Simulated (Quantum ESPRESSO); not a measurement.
**Magnetic state of CeCoSi from several starts**

A self-consistent run ends on one state, which hangs on the start. Several orders of CeCoSi are started in Quantum ESPRESSO and their energies compared.

Program: Quantum ESPRESSO 7.5. Level of theory: PBE with U = 6 eV on Ce f (atomic projectors); plane waves with SSSP 1.3 efficiency PBE potentials, no spin-orbit coupling. Results are calculated unless marked as measured.

## Step 1: The starting structure

The structure is tetragonal, space group P4/nmm (No. 129). The conventional cell has a = 4.024 Å, b = 4.024 Å, c = 6.843 Å, α = 90.00°, β = 90.00°, γ = 90.00°. Nearest to Ce lie 4 Co at 2.96 Å and 6 Si at 3.02 to 3.52 Å. Nearest to Co lie 4 Si at 2.32 Å and 4 Co at 2.85 Å and 4 Ce at 2.96 Å. Si has 4 Co at 2.32 Å and 6 Ce at 3.02 to 3.52 Å nearest. Farther neighbours are not listed.

The cell comes from Materials Project 2023-11-01, a database of computed structures, and need not be the stable phase.

## Step 2: Run 1, typed as ferro ++++

The signs are those of the starting moments on the seeded atoms, the atoms that are given a moment.

pw.in reads:

```
&CONTROL
  calculation = 'scf'
  prefix = 'pwscf'
  outdir = './tmp'
  pseudo_dir = './pseudo'
  disk_io = 'nowf'
/
&SYSTEM
  ibrav = 0
  celldm(1) = 8
  nat = 6
  ntyp = 3
  ecutwfc = 50
  ecutrho = 400
  nbnd = 47
  occupations = 'smearing'
  smearing = 'fd'
  degauss = 0.00734986
  nspin = 2
  starting_magnetization(1) = 0.0833
  starting_magnetization(2) = 0.1176
  starting_magnetization(3) = 0
/
&ELECTRONS
  conv_thr = 1.2d-08
  electron_maxstep = 150
  mixing_beta = 0.3
/
ATOMIC_SPECIES
Ce    140.1160 Ce.paw.z_12.atompaw.wentzcovitch.v1.2.upf
Co     58.9332 Co_pbe_v1.2.uspp.F.UPF
Si     28.0850 Si.pbe-n-rrkjus_psl.1.0.0.UPF
CELL_PARAMETERS alat
   0.9506107588072    0.0000000000000    0.0000000000000
   0.0000000000000    0.9506107588072    0.0000000000000
   0.0000000000000    0.0000000000000    1.6165264180411
ATOMIC_POSITIONS crystal
Ce      0.0000000000    0.5000000000    0.3167680400
Ce      0.5000000000    0.0000000000    0.6832319600
Co      0.0000000000    0.0000000000    0.0000000000
Co      0.5000000000    0.5000000000    0.0000000000
Si      0.0000000000    0.5000000000    0.8306346900
Si      0.5000000000    0.0000000000    0.1693653100
K_POINTS automatic
10 10 6 0 0 0
HUBBARD {atomic}
U Ce-4f 6.0000
```

The run is started by

```sh
$ OMP_NUM_THREADS=1 mpirun -n 4 pw.x -nk 4 -in pw.in > pw.out
```

Log:

```text
Program PWSCF v.7.5 starts

     file Ce.paw.z_12.atompaw.wentzcovitch.v1.2.upf: wavefunction(s)  6S 0P 5D 0D 4F 0F renormalized
     Message from routine setup:
     using ibrav=0 with symmetry is DISCOURAGED, use correct ibrav instead

     K-points division:     npool     =       4
     Subspace diagonalization in iterative solution of the eigenvalue problem:

     G-vector sticks info
     --------------------
     sticks:   dense  smooth     PW     G-vecs:    dense   smooth      PW
     Sum        1853     925    277               101023    35647    5811

     Using Slab Decomposition

     bravais-lattice index     =            0
     lattice parameter (alat)  =       8.0000  a.u.
     unit-cell volume          =     747.9253 (a.u.)^3
     number of atoms/cell      =            6
     number of atomic types    =            3
     number of electrons       =        66.00
     number of Kohn-Sham states=           47
     kinetic-energy cutoff     =      50.0000  Ry
     charge density cutoff     =     400.0000  Ry
     scf convergence threshold =      1.2E-08
     mixing beta               =       0.3000
     number of iterations used =            8  plain     mixing
     Exchange-correlation= PBE
                           (   1   4   3   4   0   0   0)
     Hubbard projectors: atomic
     Hubbard parameters of DFT+U (Dudarev formulation) in eV:
     U(Ce-4f) =  6.0000

     Internal variables: lda_plus_u =T, lda_plus_u_kind = 0

     Internal variables: orbital_resolved =F, hub_pot_fix =F, apply_U = F

     celldm(1)=   8.000000  celldm(2)=   0.000000  celldm(3)=   0.000000
     celldm(4)=   0.000000  celldm(5)=   0.000000  celldm(6)=   0.000000

     crystal axes: (cart. coord. in units of alat)
               a(1) = (   0.950611   0.000000   0.000000 )
               a(2) = (   0.000000   0.950611   0.000000 )
               a(3) = (   0.000000   0.000000   1.616526 )

     reciprocal axes: (cart. coord. in units 2 pi/alat)
               b(1) = (  1.051955  0.000000  0.000000 )
               b(2) = (  0.000000  1.051955  0.000000 )
               b(3) = (  0.000000  0.000000  0.618610 )

     PseudoPot. # 1 for Ce read from file:
     Ce.paw.z_12.atompaw.wentzcovitch.v1.2.upf
     Pseudo is Projector augmented-wave + core cor, Zval = 12.0
     Generated using ATOMPAW code
     Shape of augmentation charge: BESSEL
     Using radial grid of 1102 points,  8 beta functions with:
                l(1) =   0
                l(2) =   0
                l(3) =   1
                l(4) =   1
                l(5) =   2
                l(6) =   2
                l(7) =   3
                l(8) =   3
     Q(r) pseudized with 0 coefficients

     PseudoPot. # 2 for Co read from file:
     Co_pbe_v1.2.uspp.F.UPF
     Pseudo is Ultrasoft + core correction, Zval = 17.0
     Generated by new atomic code, or converted to UPF format
     Using radial grid of  863 points,  6 beta functions with:
                l(1) =   0
                l(2) =   0
                l(3) =   1
                l(4) =   1
                l(5) =   2
                l(6) =   2
     Q(r) pseudized with  8 coefficients,  rinner =    1.200   1.200   1.200
                                                       1.200   1.200

     PseudoPot. # 3 for Si read from file:
     Si.pbe-n-rrkjus_psl.1.0.0.UPF
     Pseudo is Ultrasoft + core correction, Zval =  4.0
     Generated using "atomic" code by A. Dal Corso  v.5.1
     Using radial grid of 1141 points,  6 beta functions with:
                l(1) =   0
                l(2) =   0
                l(3) =   1
                l(4) =   1
                l(5) =   2
                l(6) =   2
     Q(r) pseudized with 0 coefficients

     atomic species   valence    mass     pseudopotential
     Ce               12.00   140.11600     Ce( 1.00)
     Co               17.00    58.93320     Co( 1.00)
     Si                4.00    28.08500     Si( 1.00)

     Starting magnetic structure
     atomic species   magnetization
     Ce              0.083
     Co              0.118
     Si              0.000

     16 Sym. Ops., with inversion, found ( 8 have fractional translation)

   Cartesian axes

     site n.     atom                  positions (alat units)
         1        Ce     tau(   1) = (   0.0000000   0.4753054   0.5120639  )
         2        Ce     tau(   2) = (   0.4753054   0.0000000   1.1044625  )
         3        Co     tau(   3) = (   0.0000000   0.0000000   0.0000000  )
         4        Co     tau(   4) = (   0.4753054   0.4753054   0.0000000  )
         5        Si     tau(   5) = (   0.0000000   0.4753054   1.3427429  )
         6        Si     tau(   6) = (   0.4753054   0.0000000   0.2737835  )

     number of k points=    84  Fermi-Dirac smearing, width (Ry)=  0.0073
                       cart. coord. in units 2pi/alat
        k(    1) = (   0.0000000   0.0000000   0.0000000), wk =   0.0016667
        k(    2) = (   0.0000000   0.0000000   0.1031017), wk =   0.0033333
        k(    3) = (   0.0000000   0.0000000   0.2062035), wk =   0.0033333
        k(    4) = (   0.0000000   0.0000000  -0.3093052), wk =   0.0016667
        k(    5) = (   0.0000000   0.1051955   0.0000000), wk =   0.0066667
        [... 79 further k-points ...]

     Dense  grid:   101023 G-vectors     FFT dimensions: (  50,  50,  90)

     Smooth grid:    35647 G-vectors     FFT dimensions: (  36,  36,  60)

     Check: negative core charge=   -0.000009
     Generating pointlists ...
     new r_m :   0.2882 (alat units)  2.3056 (a.u.) for type    1
     new r_m :   0.2263 (alat units)  1.8101 (a.u.) for type    2
     new r_m :   0.2263 (alat units)  1.8101 (a.u.) for type    3

     Initial potential from superposition of free atoms

     starting charge      63.9849, renormalised to      66.0000

     STARTING HUBBARD OCCUPATIONS:

     =================== HUBBARD OCCUPATIONS ===================
     ------------------------ ATOM    1 ------------------------
     Tr[ns(  1)] (up, down, total) =   1.00000  0.00000  1.00000
     Atomic magnetic moment for atom   1 =   1.00000
     [... lines left out ...]
     ------------------------ ATOM    2 ------------------------
     Tr[ns(  2)] (up, down, total) =   1.00000  0.00000  1.00000
     Atomic magnetic moment for atom   2 =   1.00000
     [... lines left out ...]
     Number of occupied Hubbard levels =    2.0000

     Atomic wfc used for Hubbard projectors are NOT orthogonalized

     Starting wfcs are   98 randomized atomic wfcs
     Checking if some PAW data can be deallocated...

     Self-consistent Calculation

     iteration #  1     ecut=    50.00 Ry     beta= 0.30
     Davidson diagonalization with overlap
     ethr =  1.00E-02,  avg # of iterations =  3.1

     =================== HUBBARD OCCUPATIONS ===================
     ------------------------ ATOM    1 ------------------------
     Tr[ns(  1)] (up, down, total) =   0.08379  0.06966  0.15345
     Atomic magnetic moment for atom   1 =   0.01412
     [... lines left out ...]
     ------------------------ ATOM    2 ------------------------
     Tr[ns(  2)] (up, down, total) =   0.08379  0.06966  0.15345
     Atomic magnetic moment for atom   2 =   0.01412
     [... lines left out ...]
     Number of occupied Hubbard levels =    0.3069

     total energy              =   -1582.14956328 Ry
     estimated scf accuracy    <       8.57811686 Ry

     total magnetization       =     2.41 Bohr mag/cell
     absolute magnetization    =     3.01 Bohr mag/cell

     iteration #  2     ecut=    50.00 Ry     beta= 0.30
     Davidson diagonalization with overlap
     ethr =  1.00E-02,  avg # of iterations =  2.7

     total energy              =   -1582.51495704 Ry
     estimated scf accuracy    <      10.52115409 Ry

     total magnetization       =     0.56 Bohr mag/cell
     absolute magnetization    =     0.81 Bohr mag/cell

     iteration #  3     ecut=    50.00 Ry     beta= 0.30
     Davidson diagonalization with overlap
     ethr =  1.00E-02,  avg # of iterations =  3.3

     total energy              =   -1580.74335637 Ry
     estimated scf accuracy    <      52.90848383 Ry

     total magnetization       =     4.55 Bohr mag/cell
     absolute magnetization    =     4.74 Bohr mag/cell

     [... further iterations left out ...]

     iteration # 50     ecut=    50.00 Ry     beta= 0.30
     Davidson diagonalization with overlap
     ethr =  4.68E-10,  avg # of iterations =  4.0

     negative rho (up, down):  0.000E+00 3.956E-03

     total energy              =   -1583.80713374 Ry
     estimated scf accuracy    <       0.00000015 Ry

     total magnetization       =     2.54 Bohr mag/cell
     absolute magnetization    =     2.70 Bohr mag/cell

     iteration # 51     ecut=    50.00 Ry     beta= 0.30
     Davidson diagonalization with overlap
     ethr =  2.23E-10,  avg # of iterations =  1.1

     negative rho (up, down):  0.000E+00 3.953E-03

     total energy              =   -1583.80713374 Ry
     estimated scf accuracy    <       0.00000018 Ry

     total magnetization       =     2.54 Bohr mag/cell
     absolute magnetization    =     2.70 Bohr mag/cell

     iteration # 52     ecut=    50.00 Ry     beta= 0.30
     Davidson diagonalization with overlap
     ethr =  2.23E-10,  avg # of iterations =  4.5

     negative rho (up, down):  0.000E+00 3.951E-03

     total energy              =   -1583.80713377 Ry
     estimated scf accuracy    <       0.00000002 Ry

     total magnetization       =     2.54 Bohr mag/cell
     absolute magnetization    =     2.70 Bohr mag/cell

     iteration # 53     ecut=    50.00 Ry     beta= 0.30
     Davidson diagonalization with overlap
     ethr =  3.42E-11,  avg # of iterations =  5.5

     negative rho (up, down):  0.000E+00 3.951E-03

     Magnetic moment per site  (integrated on atomic sphere of radius R)
     atom   1 (R=0.288)  charge=  9.0186  magn=  0.6542
     atom   2 (R=0.288)  charge=  9.0186  magn=  0.6542
     atom   3 (R=0.226)  charge= 15.3145  magn=  0.4445
     atom   4 (R=0.226)  charge= 15.3145  magn=  0.4445
     atom   5 (R=0.226)  charge=  1.7912  magn= -0.0112
     atom   6 (R=0.226)  charge=  1.7912  magn= -0.0112

     End of self-consistent calculation

     =================== HUBBARD OCCUPATIONS ===================
     ------------------------ ATOM    1 ------------------------
     Tr[ns(  1)] (up, down, total) =   0.72928  0.08891  0.81819
     Atomic magnetic moment for atom   1 =   0.64037
     [... lines left out ...]
     ------------------------ ATOM    2 ------------------------
     Tr[ns(  2)] (up, down, total) =   0.72928  0.08891  0.81819
     Atomic magnetic moment for atom   2 =   0.64037
     [... lines left out ...]
     Number of occupied Hubbard levels =    1.6364

     Number of k-points >= 100: set verbosity='high' to print the bands.

     the Fermi energy is    13.8394 ev

!    total energy              =   -1583.80713378 Ry
     estimated scf accuracy    <       0.00000001 Ry
     smearing contrib. (-TS)   =      -0.02594374 Ry
     internal energy E=F+TS    =   -1583.78119004 Ry

     The total energy is F=E-TS. E is the sum of the following terms:
     one-electron contribution =    -606.48127501 Ry
     hartree contribution      =     341.22327191 Ry
     xc contribution           =    -105.27268650 Ry
     ewald contribution        =    -404.15024127 Ry
     Hubbard energy            =       0.30676134 Ry
     one-center paw contrib.   =    -809.40702051 Ry

     total magnetization       =     2.54 Bohr mag/cell
     absolute magnetization    =     2.70 Bohr mag/cell

     convergence has been achieved in  53 iterations

=------------------------------------------------------------------------------=
   JOB DONE.
=------------------------------------------------------------------------------=
```

The job ended after 15 min (4 MPI ranks of Intel Xeon Platinum 8488C (Sapphire Rapids), shared host; peak memory 2.1 GiB).

Spin moment in the atom's sphere by atom:

| atom | spin moment in the atom's sphere (μB) |
| --- | --- |
| Ce1 | 0.654 |
| Ce2 | 0.654 |
| Co3 | 0.445 |
| Co4 | 0.445 |
| Si5 | -0.011 |
| Si6 | -0.011 |

Numbers from this step:

```yaml
smearing_term_ts: 0.3530 eV
magnetization: 2.543 μB
absolute_magnetization: 2.698 μB
final_state: ferromagnetic
```

(Part 1 of 2 ends here.)

[Logs and program files are shortened in this print: banners, set-up blocks, solver, clock and traceback lines can be left out without a mark of their own.]

[Logs are printed without paths, hosts, clocks, repeated set-up lines and the standing remarks that a program may print on its own settings, such as how far it seeks lower states.]

[Hosts, paths, dates, database ids (printed as entryN), source tags and the programs' standing remarks are cut or masked in the printed files.]

[Where a cell is said to come from a database of computed structures, the database is the Materials Project.]
